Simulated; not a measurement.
# B_O in Al2O3 (R-3c), charge −1, part 2 of 2

Aim: the structure, spin and electronic states of B_O in Al2O3 (R-3c) with charge −1. The model is a cell of 80 host atoms with 1 O taken out and 1 B put in.

Plane-wave PAW DFT, PBEsol; relaxation and single points of a defect supercell at fixed charge in a uniform background.

So far: The starting structure; Geometry, PBEsol.

**3. Single point**

Level of this step: plane-wave PAW DFT, PBEsol; single point of a charged defect supercell on the structure relaxed with PBEsol; PAW set soft_1.

The relaxed structure is kept and the sampling changed to a 2×2×2 shifted mesh. This run also reports how far each state near the gap is spread.

The sampling is now a 2×2×2 shifted mesh.

The input, qm1.point/input.yaml:

```yaml
crystal:
  checkpoint: "../qm1.relax.run"
  host: checkpoint
total_charge: -1
basis:
  ecutwfc: 420
  xc_grid: 2
hamiltonian:
  xc: pbesol
  pseudopotentials: { kind: paw, paw: { folder: soft_1 }, xc_functional: pbe }
kpoints:
  mp_grid: { grid: [2, 2, 2], shift: [0.5, 0.5, 0.5] }
scf:
  occupations: { method: fermi_dirac, width: 0.01 }
  max_iter: 60
output:
  forces: true
  eigenvalues: true
  charged_corrections:
    epsilon: [3.29, 3.29, 3.26]
    static_epsilon: [9.66, 9.66, 11.75]
    defect_position: [0.625, 0.277916, 0.472084]
  eigenstates: { localisation: true }
  populations: true
  band_densities: [{ bands: [v1, v1] }, { bands: [c1, c1] }]
  write_density: true
  write_potential: true
  volumetric_format: npy
checkpoint:
  read: "../qm1.relax.run"
  write: "../qm1.point.run"
  compress: false
  write_wavefunctions: false
  write_every: 100000
```

Started as:

```
$ dft run input.yaml --threads 4 --pin off --max-ram 7536MiB --backend cpu --events-out ev --progress --plain --runs-dir out
```

Numbers of over 12 decimals in the logs are rounded to 6 here.

What it wrote:

```text
[...]
crystal.checkpoint: the structure is that of <dir>, a `relax` run, at its step 6: its result, under pbesol at a charge of -1 e; 80 atoms read, 0 with a starting moment; crystal.structure_sha256 for this input is
[...]
Crystal: 80 atoms, lattice volume = 684.717 Å³
Basis set: ecut = 420 eV, 13355 PW (Γ), exchange–correlation on 144×144×144 points (8 copies of the dense FFT grid, shifted against one another)
Bands: 271, of which v1, the nominal top of the filled ones, is band 191 counted from 1 (190 counted from 0)
Symmetry: 1 space group operations
[...]
k-points: 4 of 8 (time reversal used)
[...]
iter 1 solved again at ethr=4.78e-7 eV; its pass at ethr=3.10e-3 eV (dr2=1.83e-3 eV) is discarded
[...]
SCF iter   6: F=-43403.084438 eV  HF=-43403.084438 eV  |F-HF|=8.15e-9  |Δ(HF+E_count)|=   1.54e-7  Δρ=2.81e-6  dr2=3.56e-8  ethr=2.62e-11  ⟨swp⟩=12.5  Hψ=7598  notcnv=0
SCF 1 converged in 6 iterations: F = -43403.084438 eV  dr2 = 3.56e-8
[...]
SCF converged after 6 iterations
Free energy (F): -43403.084438 eV
[...]
Internal energy: -43403.084438 eV  (E = F + TS)
E sigma→0 (E₀):  -43403.084438 eV
Fermi energy:    11.451278 eV
[...]
--- Forces (eV/Å), atoms counted from 1 ---
  atom   1  Al    -0.00567884     0.00227777    -0.00048471
  atom   2  Al    -0.02861557    -0.01985858     0.01130319
  [... 13 atoms left out ...]
  atom  16  O      0.01558579     0.01626618    -0.00304117
  [... 1 atom left out ...]
  atom  18  O      0.00750023     0.02208757     0.01278174
  [... 22 atoms left out ...]
  atom  41  Al     0.03035186     0.01778828    -0.01644850
  [... 3 atoms left out ...]
  atom  45  O     -0.00956298    -0.00532116     0.00201450
  [... 3 atoms left out ...]
  atom  49  B     -0.03160619     0.06103199     0.00201409
  [... 3 atoms left out ...]
  atom  53  Al     0.00734207    -0.02830399    -0.01578536
  atom  54  Al     0.02006410    -0.02155632     0.01832088
  [... 2 atoms left out ...]
  atom  57  O      0.01045051     0.00659946    -0.00148921
  [... 22 atoms left out ...]
  atom  80  O     -0.02756472    -0.00149796     0.00257597
  max |Σ_I F_I| component: 1.61e-5 eV/Å
[...]
F Makov-Payne    = n/a  (the rows are of the electrons' constant alone; dft place-levels tells what screens the charge)
[...]
--- Band table (eV) ---
[...]
[... further k-points left out ...]
--- Löwdin populations: 80 sites ---
  site symbol       q [e]
     0     Al      1.7501
     1     Al      1.8814
  [... 13 atoms left out ...]
    15      O      6.7939
  [... 1 atom left out ...]
    17      O      6.7925
  [... 22 atoms left out ...]
    40     Al      1.8815
  [... 3 atoms left out ...]
    44      O      6.7491
  [... 3 atoms left out ...]
    48      B      3.9514
  [... 3 atoms left out ...]
    52     Al      1.8259
    53     Al      1.8260
  [... 2 atoms left out ...]
    56      O      6.7491
  [... 22 atoms left out ...]
    79      O      6.7939
  spilling = 0.007984 (of n_electrons = 382.000000)
--- Band densities, each state counted as filled ---
  window                                       electrons  max residual (eV)  cut levels
  bands: [v1, v1]                               2.000000             2.4e-9           0
  bands: [c1, c1]                               2.000000             8.1e-5           0
```

Elapsed: 69 s, on 4 threads of Arm Neoverse V1, shared host; peak memory 3.5 GiB.

The column dr2 measures how far the density is from self-consistency, as an energy; F and HF (Harris–Foulkes) agree once it is small.

Under PBEsol at a 2×2×2 shifted mesh the largest force component on this structure is 0.06 eV/Å.

From eigenstates.tsv, first k-point; energies on the run's zero. The participation number counts the atoms that a state is spread over, of 80; bands count from 0.

| spin | band | energy (eV) | occupation | participation | largest share on | share |
| --- | --- | --- | --- | --- | --- | --- |
| both | 185 | 7.293 | 2.00 | 34.7 | O18 | 0.06 |
| both | 186 | 7.379 | 2.00 | 41.5 | O18 | 0.05 |
| both | 187 | 7.461 | 2.00 | 31.9 | O80 | 0.08 |
| both | 188 | 7.548 | 2.00 | 22.2 | B49 | 0.10 |
| both | 189 | 10.490 | 2.00 | 4.4 | B49 | 0.45 |
| both | 190 | 10.922 | 2.00 | 4.2 | B49 | 0.46 |
| both | 191 | 12.011 | 0.00 | 3.4 | B49 | 0.53 |
| both | 192 | 13.994 | 0.00 | 77.5 | O39 | 0.02 |
| both | 193 | 15.427 | 0.00 | 77.1 | O38 | 0.02 |
| both | 194 | 16.341 | 0.00 | 63.6 | Al12 | 0.03 |
| both | 195 | 16.455 | 0.00 | 66.9 | Al11 | 0.03 |

Under PBEsol at the first k-point of a 2×2×2 shifted mesh, the highest filled state is spread over 4 of 80 atoms, and the lowest empty one, 1.09 eV above it, is spread over 3 of 80 atoms.

Valence electrons by atom (Löwdin), nearest atoms first, with the excess over far atoms of the same element, which can also hold differences between inequivalent host sites (the log counts sites from 0):

```csv
atom,distance from the centre (Å),electrons,excess
B49,0.06,3.951,-
Al41,1.98,1.881,0.129
Al2,1.98,1.881,0.129
Al53,1.99,1.826,0.074
Al54,1.99,1.826,0.074
O45,2.63,6.749,-0.029
O57,2.64,6.749,-0.029
O80,2.69,6.794,0.016
```

Smooth density of the highest filled band in the ac plane at fractional y = 0.278, through the centre, with atoms of Al and O and B within 0.45 Å of it.

Values in Å⁻³, 13 rows by 16 columns, each cell a mean:
```
0.00 0.00 0.00 0.00 0.00 0.00 0.00 0.00 0.00 0.00 0.00 0.00 0.00 0.00 0.00 0.00
0.00 0.00 0.00 0.00 0.00 0.00 0.00 0.00 0.00 0.00 0.00 0.00 0.00 0.00 0.00 0.00
0.00 0.00 0.00 0.00 0.00 0.00 0.00 0.00 0.00 0.00 0.00 0.00 0.00 0.00 0.00 0.00
0.00 0.00 0.00 0.00 0.00 0.00 0.00 0.00 0.00 0.00 0.00 0.00 0.00 0.00 0.00 0.00
0.00 0.00 0.00 0.00 0.00 0.00 0.00 0.01 0.02 0.02 0.01 0.00 0.00 0.00 0.00 0.00
0.00 0.00 0.00 0.00 0.00 0.00 0.00 0.01 0.05 0.12 0.06 0.01 0.00 0.00 0.00 0.00
0.00 0.00 0.00 0.00 0.00 0.00 0.00 0.00 0.01 0.11 0.11 0.01 0.00 0.00 0.00 0.00
0.00 0.00 0.00 0.00 0.00 0.00 0.00 0.00 0.00 0.03 0.12 0.08 0.02 0.00 0.00 0.00
0.00 0.00 0.00 0.00 0.00 0.00 0.00 0.00 0.00 0.01 0.04 0.07 0.05 0.01 0.00 0.00
0.00 0.00 0.00 0.00 0.00 0.00 0.00 0.00 0.00 0.00 0.00 0.01 0.01 0.01 0.00 0.00
0.00 0.00 0.00 0.00 0.00 0.00 0.00 0.00 0.00 0.00 0.00 0.00 0.00 0.00 0.00 0.00
0.00 0.00 0.00 0.00 0.00 0.00 0.00 0.00 0.00 0.00 0.00 0.00 0.00 0.00 0.00 0.00
0.00 0.00 0.00 0.00 0.00 0.00 0.00 0.00 0.00 0.00 0.00 0.00 0.00 0.00 0.00 0.00
```
Columns run along a (10.3 Å), rows up along c (10.3 Å). Atoms in or near the plane, at fractional coordinates: Al at (0.32, 0.33), O at (0.38, 0.03), O at (0.12, 0.47), Al at (0.33, 0.82), O at (0.13, 0.97), Al at (0.83, 0.31), O at (0.87, 0.03), B at (0.62, 0.47), Al at (0.82, 0.83), O at (0.63, 0.97).

Smooth density of the lowest empty band in the ac plane at fractional y = 0.278, through the centre, with atoms of Al and O and B within 0.45 Å of it.

Ten steps, logarithmic in the rise over the least value, from '_' (0.00 Å⁻³) to '@' (0.42 Å⁻³), each cell a mean:
```
__________________________________....____________________
____________________________________..____________________
______________________________..__________________________
______________________________....________________________
__________________________________________________________
______________________________....________________________
__________________________..__..::::______________________
________________________..::----::::..____________________
________________________::--==++**++==--..________________
________________________..--++**##%%##**==::______________
__________________________..--**%%@@@@##**==..__..________
____________________________..::**%%@@%%**==::__....______
____________________________::==++##%%**==--::____________
____________________________::==**%%@@@@**--..____________
____________________________..--++##%%@@%%##++::__________
______________________________..--++**##%%##**==::________
__________________________________::==++******++--________
____________________________________..::========--..______
________________________________________..::::::..________
____________________________________________....__________
__________________________________________________________
__________________________________________________________
__________________________________________________________
____________________..____________________________________
```
Columns run along a (10.3 Å), rows up along c (10.3 Å). Atoms in or near the plane, at fractional coordinates: Al at (0.32, 0.33), O at (0.38, 0.03), O at (0.12, 0.47), Al at (0.33, 0.82), O at (0.13, 0.97), Al at (0.83, 0.31), O at (0.87, 0.03), B at (0.62, 0.47), Al at (0.82, 0.83), O at (0.63, 0.97).

Electrostatic potential energy in the ac plane at fractional y = 0.278, through the centre, with atoms of Al and O and B within 0.45 Å of it. With pseudopotentials it is smooth inside the atoms' cores, unlike the true potential.

Values in eV, 13 rows by 16 columns, each cell a mean:
```
  7 -11 -25  -2   3  -1  -5   7   7 -12 -25  -2   2  -2  -4   7
 11  11   6   5  -4   0   0  10  11  11   5   5  -4   0   0  10
  9  11  13  12   4   1  -3   4   9  11  13  13   4  -1  -5   5
  7   2   7  12  13   8   3   7   8   4   9  13  13   9   5   7
 10   1  -3   6  13  13  13  12  12   7   2   7  13  13  12  12
 10   2   3   6   5   1  11  12  10   3   5   6   9  -2   5  10
  6 -21 -19   5   5 -14  -3  10   8 -18 -17   7  10  -4 -14   6
 10   4 -13  -3  -4  -2   5  11  11   4 -14  -1   2  -1   5   9
 11  12  13  10  -1   5  -3   8  12  13  12  11   2   1  -3   6
  7   6  11  13   9   1  -3   5   7   8  12  13  11   3  -3   2
  9   1   1   9  13  12  11  10   9   0   0   9  13  13  11  10
 11   6  -2   3  10  11  12  12  11   6  -2   3  10  10  12  12
  7 -14  -4   7   6 -16  -4   8   6 -13  -3   7   5 -18  -4   8
```
Columns run along a (10.3 Å; values clipped at the 3rd and 97th percentile), rows up along c (10.3 Å). Atoms in or near the plane, at fractional coordinates: Al at (0.32, 0.33), O at (0.38, 0.03), O at (0.12, 0.47), Al at (0.33, 0.82), O at (0.13, 0.97), Al at (0.83, 0.31), O at (0.87, 0.03), B at (0.62, 0.47), Al at (0.82, 0.83), O at (0.63, 0.97).

From the caveats of place-levels on the PBEsol run of this state at a 2×2×2 shifted mesh, each cut to its opening words:

- charge −1: its displacements don't fall off away from the defect: farther atoms stand 0.023 Å off the host's places

**4. Summary of results**

```
charge                                                                 : −1
total moment                                                           : none, the run has no spin polarisation
energy gained in the first finished relaxation of this state as set up : 3.43 eV, from the randomly displaced start
largest displacement from the ideal sites                              : 0.19 Å
neighbours of B49                                                      : Al 1.95, Al 1.95, Al 2.04, Al 2.04, O 2.65, O 2.65 Å
correction by place-levels, image charge and alignment (PBEsol)        : 0.25 eV
move of B49 off its site                                               : 0.07 Å
highest filled state at the first k-point                              : spread over 4 of 80 atoms
lowest empty state at the first k-point                                : 1.09 eV above it, spread over 3 of 80 atoms
```

What this shows: At charge −1 the cell relaxes by 3.43 eV from its start (a figure that depends in part on that start) in its first finished relaxation; after the last one (PBEsol) atoms stand up to 0.19 Å from the ideal sites; at the first k-point the highest filled state is spread over 4 of 80 atoms and the lowest empty one lies 1.09 eV above it. place-levels (PBEsol) holds charge −1 at 0 μB (lowest) and 2 μB (0.14 eV over the lowest), and puts (0/−1) at 3.80 eV (no change of the lowest state) and (−1/−2) at 4.98 eV above the valence top, with a gap of 6.04 eV. The energy fell by 3.428 eV from the randomly displaced start; against the sites as typed, Al54 ends farthest off, by 0.19 Å, once the mean shift is taken out. Against a neutral run at the same places, place-levels reads the difference in charge as narrow (1.25 Å where it is widest against the cell, wide from 1.36 Å); the carrier so read can be that of either run. What this leaves open: PBEsol makes the gap too small and tends to spread out bound carriers.

[Logs are printed without paths, hosts, clocks, repeated set-up lines and the standing remarks that a program may print on its own settings, such as how far it seeks lower states.]

[Hosts, paths, dates, database ids (printed as entryN), source tags and the programs' standing remarks are cut or masked in the printed files.]

[A defect's name tells the site on which it was built; relaxed atoms can leave that site.]

[For some hosts the program warned that the k-mesh of the response run may be too coarse for force constants and the static dielectric constant; such warnings are not shown here.]
